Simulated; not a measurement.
**TiS2 (model structure): what the settings do to the optical spectrum**

Aim: to see which settings the spectrum of TiS2 (model structure) depends on, and what each costs. The structure is a model built here, which may or may not match a known phase.

Main program and level: unnamed code; DFT, PBE, plane-wave PAW, default files, scalar-relativistic, independent-particle optical response without local fields.

Most raw output is cut from this account.

## Step 1: The structure

The cell holds 3 atoms: 1 Ti and 2 S. Cell: a = 3.297 Å, b = 3.297 Å, c = 29.515 Å, α = 90.0°, β = 90.0°, γ = 120.0°. All Se replaced by S in a single layer of TiSe2. Vacuum lies along c. The height across the vacuum is the one that the program set for its solve, not the one typed.

## Step 2: Relaxation

Spectra hang on bond lengths, so the cell is first brought to its minimum.

This step: DFT, PBE, plane-wave PAW, default files, scalar-relativistic, relaxation.

File input.yaml:

```yaml
crystal:
  lattice:
    - [3.29732, 0.0, 0.0]
    - [-1.64866, 2.85556289, 0.0]
    - [0.0, 0.0, 19.0644416]
  atoms:
    - { symbol: Ti, position: [0.33333333, 0.66666667, 0.5] }
    - { symbol: S, position: [0.0, 0.0, 0.57494559] }
    - { symbol: S, position: [0.66666667, 0.33333333, 0.42505441] }
  periodic: [true, true, false]
kpoints:
  mp_grid: { grid: [9, 9, 1] }
scf:
  occupations: { method: fermi_dirac, width: 0.05 }
hamiltonian:
  xc: pbe
  pseudopotentials: { kind: paw }
output:
  forces: true
  stress: true
relax:
  f_tol: 0.02
  max_steps: 50
  cell: {}
```

Command:

```
> dft run input.yaml --threads 4 --pin off --max-ram 8192MiB --backend cpu --events-out ev --progress --plain --runs-dir out
```

The job ended after 6.1 s (4 threads of Arm Neoverse V1, shared host; peak memory 0.56 GiB; 22 s of CPU time).

With the open boundary the program solves in a cell lengthened to 29.5 Å along the normal; volumes below are of that cell.

The steps of the relaxation:

```tsv
step	energy less that of the first step (eV)	largest force component (eV/Å)	volume (Å³)
1	0.0000	0.5516	277.91
2	-0.0819	0.1450	291.96
3	-0.0880	0.0025	296.45
4	-0.0881	0.0201	297.83
5	-0.0881	0.0003	297.51
6*	-0.0885	0.0002	297.51
```

Relaxation steps marked * repeat the geometry before them on a plane-wave basis chosen anew for their cell, so energy and pressure can jump there.

Forces are held to the 12 operations that the run works with; a distortion that breaks them can't arise in this run.

```tsv
cell as run	before	after	change
a (Å)	3.297	3.412	+3.5 %
b (Å)	3.297	3.412	+3.5 %
```

Final coordinates:

```
Ti S
1.0
     3.41166    0.00000    0.00000
    -1.70583    2.95458    0.00000
     0.00000    0.00000   29.51518
Ti S
1 2
Cartesian
  0.0000 1.9697 9.5322
  0.0000 0.0000 10.9538
  1.7058 0.9849 8.1106
```

The relaxation ends with a largest force component of 1.9e-4 eV/Å.

## Step 3: Spectrum

With the density converged, the vertical transitions are summed over the zone.

This step: DFT, PBE, plane-wave PAW, default files, scalar-relativistic, independent-particle optical response without local fields.

File input.yaml:

```yaml
crystal:
  lattice:
    - [3.4116553652, 0.0, 0.0]
    - [-1.7058276826, 2.9545802152, 0.0]
    - [0.0, 0.0, 17.84]
  atoms:
    - { symbol: Ti, position: [0.3333333333, 0.6666666667, 0.5] }
    - { symbol: S, position: [0.0, 0.0, 0.5796865468] }
    - { symbol: S, position: [0.6666666667, 0.3333333333, 0.4203134532] }
kpoints:
  mp_grid: { grid: [12, 12, 1] }
scf:
  occupations: { method: fermi_dirac, width: 0.05 }
hamiltonian:
  xc: pbe
  pseudopotentials: { kind: paw }
output:
  optics:
    e_range: [0, 12]
    de: 0.05
    sigma: 0.15
    drude_damping: 0.1
    nscf_kmesh: { grid: [21, 21, 1] }
    bands: { spectra_wanted_up_to: 12 }
```

Run time: 28 s. Hardware: 4 threads; peak memory 1.4 GiB.

Numbers from this step:

| Item | Value |
| --- | --- |
| strongest absorbance peak | 1.601 eV |
| peak absorbance | 16.61 % |
| bands summed | 45 |
| spectra valid up to | 17.49 eV |
| program's estimate of the k-sum error in Im epsilon | 0.01 % |
| electrons in the f-sum | 16.97 |

The absorbance of the free sheet, E ∥ x or y has structure finer than the step of the table below, so its rows give means over 0.5 eV, whole bins alone (the curve runs from 0.3 to 12 eV). Peaks (eV: height): 1.60: 16.6, 3.90: 15.8, 7.95: 7.35, 10.35: 15.3.

Table of absorbance of the free sheet, E ∥ x or y by photon energy; means over each step:

```tsv
photon energy (eV)	absorbance of the free sheet, E ∥ x or y (%)
1.0	3.95
1.5	12.1
2.0	6.77
2.5	3.16
3.0	5.57
3.5	8.23
4.0	14.6
4.5	12.6
5.0	11.7
5.5	8.98
6.0	5.92
6.5	4.72
7.0	2.76
7.5	2.76
8.0	6.32
8.5	5.32
9.0	8.69
9.5	10.3
10.0	13.1
10.5	14.1
11.0	12.5
11.5	10.7
```

## Step 4: Sum at the mesh points, 21×21×1

How good is the plain sum over mesh points?

Edit input.yaml of step 3 so:

```diff
@@ -23,2 +23,3 @@
     nscf_kmesh: { grid: [21, 21, 1] }
+    kdotp_interpolation: "off"
     bands: { spectra_wanted_up_to: 12 }
```

Elapsed: 9.7 s, on 4 threads; peak memory 0.67 GiB; 36 s of CPU time.

Numbers from this step:

* spectra valid up to: 17.57 eV
* electrons in the f-sum: 16.94

The sum runs over mesh points 0.10 Å⁻¹ apart with no interpolation, so peaks are partly noise of the mesh, and the Drude plasma energy, a sum over the Fermi surface, isn't converged.

The absorbance of the free sheet has structure finer than the step of the table below, so its rows give means over 0.25 eV, whole bins alone (the curve runs from 0.3 to 12 eV). Peaks (eV: height): base run 1.600: 16.6, 3.900: 15.8, 7.950: 7.35, 10.350: 15.3; sum at the mesh points, 21×21×1 1.650: 15.0, 2.300: 5.19, 3.900: 15.7, 7.900: 7.37, 10.400: 15.6.

The runs together. Table of absorbance of the free sheet by photon energy; means over each step:

```tsv
photon energy (eV)	base run (%)	sum at the mesh points, 21×21×1 (%)
0.50	1.49	1.10
0.75	2.97	3.18
1.00	3.88	3.92
1.25	5.71	5.55
1.50	13.4	13.0
1.75	12.4	13.6
2.00	6.27	4.93
2.25	4.03	4.73
2.50	3.00	2.84
2.75	3.65	3.50
3.00	5.86	6.01
3.25	6.64	6.56
3.50	7.66	7.64
3.75	12.6	12.6
4.00	14.9	15.0
4.25	13.6	13.3
4.50	12.5	12.7
4.75	12.1	12.1
5.00	12.0	11.9
5.25	10.2	10.2
5.50	8.96	8.92
5.75	8.07	8.12
6.00	5.82	5.79
6.25	4.26	4.27
6.50	4.73	4.71
6.75	4.54	4.58
7.00	2.50	2.44
7.25	2.06	2.14
7.50	2.45	2.39
7.75	5.20	5.26
8.00	6.81	6.64
8.25	5.22	5.42
8.50	5.39	5.30
8.75	5.86	5.84
9.00	9.21	9.31
9.25	9.97	9.99
9.50	10.2	9.90
9.75	11.3	11.5
10.00	13.1	13.3
10.25	14.6	14.2
10.50	14.1	14.6
10.75	13.1	12.5
11.00	12.7	13.1
11.25	11.3	11.4
11.50	10.9	10.4
11.75	9.96	10.1
```

## Step 5: A changed input

In this try the input is made faulty on purpose, to show what that does.

Edit input.yaml of step 4 so:

```diff
@@ -13,2 +13,3 @@
   occupations: { method: fermi_dirac, width: 0.05 }
+  max_iter: 60
 hamiltonian:
@@ -23,3 +24,3 @@
     nscf_kmesh: { grid: [21, 21, 1] }
-    kdotp_interpolation: "off"
     bands: { spectra_wanted_up_to: 12 }
+    scheme: cold
```

Run time: 0.02 s. Hardware: 4 threads; peak memory 0.023 GiB.

The run ended with an error.

The fault put into the input: cold smearing asked as the line shape (output.optics.scheme = "cold").

The base run's input doesn't have this fault.

## Step 6: Coarser mesh, 9×9×1

The spectrum is a sum over the zone, so the mesh is the first thing to converge.

Edit input.yaml of step 5 so:

```diff
@@ -13,3 +13,2 @@
   occupations: { method: fermi_dirac, width: 0.05 }
-  max_iter: 60
 hamiltonian:
@@ -23,4 +22,3 @@
     drude_damping: 0.1
-    nscf_kmesh: { grid: [21, 21, 1] }
+    nscf_kmesh: { grid: [9, 9, 1] }
     bands: { spectra_wanted_up_to: 12 }
-    scheme: cold
```

Elapsed: 8.9 s, on 4 threads; peak memory 1 GiB; 33 s of CPU time.

Read-outs, printed or worked out from the files:

```
spectra valid up to                                 : 17.55 eV
program's estimate of the k-sum error in Im epsilon : 0.06 %
electrons in the f-sum                              : 16.97
```

The absorbance of the free sheet has structure finer than the step of the table below, so its rows give means over 0.5 eV, whole bins alone (the curve runs from 0.3 to 12 eV). Peaks (eV: height): base run 1.60: 16.6, 3.90: 15.8, 7.95: 7.35, 10.35: 15.3; coarser mesh, 9×9×1 1.60: 16.6, 3.90: 15.8, 7.95: 7.35, 10.35: 15.3.

The runs together. Absorbance of the free sheet against photon energy; means over each step:

```tsv
photon energy (eV)	base run (%)	coarser mesh, 9×9×1 (%)
1.0	3.95	3.94
1.5	12.1	12.1
2.0	6.77	6.77
2.5	3.16	3.16
3.0	5.57	5.57
3.5	8.23	8.23
4.0	14.6	14.6
4.5	12.6	12.6
5.0	11.7	11.7
5.5	8.98	8.98
6.0	5.92	5.92
6.5	4.72	4.72
7.0	2.76	2.76
7.5	2.76	2.76
8.0	6.32	6.32
8.5	5.32	5.32
9.0	8.69	8.69
9.5	10.3	10.3
10.0	13.1	13.1
10.5	14.1	14.1
11.0	12.5	12.5
11.5	10.7	10.7
```

The strongest peak stays at 1.60 eV, in 32 % of the base run's time.

## Step 7: Cutoff, 300 eV

Against step 3, at the same geometry, the cutoff changes.

A check of the basis size.

Edit input.yaml of step 6 so:

```diff
@@ -16,2 +16,4 @@
   pseudopotentials: { kind: paw }
+basis:
+  ecutwfc: 300
 output:
@@ -22,3 +24,3 @@
     drude_damping: 0.1
-    nscf_kmesh: { grid: [9, 9, 1] }
+    nscf_kmesh: { grid: [21, 21, 1] }
     bands: { spectra_wanted_up_to: 12 }
```

A lower cutoff is cheaper; the question is how far the property drifts.

It took 21 s on 4 threads; peak memory 1.2 GiB; 82 s of CPU time.

Numbers from this step:

```
strongest absorbance peak                           : 1.599 eV
spectra valid up to                                 : 17.49 eV
program's estimate of the k-sum error in Im epsilon : 0.01 %
electrons in the f-sum                              : 16.96
```

The absorbance of the free sheet has structure finer than the step of the table below, so its rows give means over 0.5 eV, whole bins alone (the curve runs from 0.3 to 12 eV). Peaks (eV: height): base run 1.60: 16.6, 3.90: 15.8, 7.95: 7.35, 10.35: 15.3; cutoff, 300 eV 1.60: 16.6, 3.90: 15.7, 7.95: 7.17, 10.35: 15.3.

The runs together. Absorbance of the free sheet against photon energy; means over each step:

```tsv
photon energy (eV)	base run (%)	cutoff, 300 eV (%)
1.0	3.95	3.96
1.5	12.1	12.1
2.0	6.77	6.75
2.5	3.16	3.18
3.0	5.57	5.60
3.5	8.23	8.29
4.0	14.6	14.5
4.5	12.6	12.6
5.0	11.7	11.6
5.5	8.98	8.91
6.0	5.92	5.84
6.5	4.72	4.72
7.0	2.76	2.72
7.5	2.76	2.75
8.0	6.32	6.22
8.5	5.32	5.28
9.0	8.69	8.58
9.5	10.3	10.2
10.0	13.1	12.9
10.5	14.1	14.1
11.0	12.5	12.6
11.5	10.7	10.7
```

The strongest peak stays at 1.60 eV, in 76 % of the base run's time.

## Step 8: Uniaxial strain, x +6.0 %

How does the response follow a deformation of the cell?

input.yaml, the sections that differ from step 7:

```yaml
crystal:
  lattice:
    - [3.6163546871, 0.0, 0.0]
    - [-1.8081773436, 2.9545802152, 0.0]
    - [0.0, 0.0, 17.84]
  atoms:
    - { symbol: Ti, position: [0.3333333333, 0.6666666667, 0.5] }
    - { symbol: S, position: [0.0, 0.0, 0.5796865468] }
    - { symbol: S, position: [0.6666666667, 0.3333333333, 0.4203134532] }
output:
  optics:
    e_range: [0, 12]
    de: 0.05
    sigma: 0.15
    drude_damping: 0.1
    nscf_kmesh: { grid: [22, 22, 1] }
    bands: { spectra_wanted_up_to: 12 }
# kpoints, scf, hamiltonian: as in step 7
# basis: removed
```

The job ended after 59 s (4 threads; peak memory 2.1 GiB; 3.8 min of CPU time).

Read-outs, printed or worked out from the files:

| Property | Result |
| --- | --- |
| strongest absorbance peak | 3.530 eV |
| peak absorbance | 15.30 % |
| bands summed | 46 |
| spectra valid up to | 17.13 eV |
| electrons in the f-sum | 16.93 |

The atoms keep their fractional positions in the strained cell; they aren't relaxed.

The strongest peak, at 1.60 eV before, now lies at 3.53 eV, at 2.1 times the base run's time.

## Step 9: What came out

* strongest absorbance peak: 1.60 eV
* peak absorbance: 16.6 %

**Reading.** In the base run the highest peak of the absorbance, the carriers’ rise at the lowest energies apart, is 16.6 % of normally incident light, at 1.60 eV (E ∥ x, up to 12 eV). The carriers' damping of 0.1 eV is typed, not computed; it shapes the response at the lowest energies. The run has no spin polarisation; magnetic order or correlation, untested here, could change the spectrum. In the base run the cell is 17.8 Å high, and the in-plane polarisability is (ε − 1) times that height over 4π; a run in another cell uses its own height. The gap is so small that the smearing puts carriers across it; at a true gap they would be absent, and excitons are missing too. The Fermi-Dirac width of 0.05 eV acts as an electron temperature of 580 K in the carriers' term.

[Logs are printed without paths, hosts, clocks, repeated set-up lines and the standing remarks that a program may print on its own settings, such as how far it seeks lower states.]

[Hosts, paths, dates, database ids (printed as entryN), source tags and the programs' standing remarks are cut or masked in the printed files.]
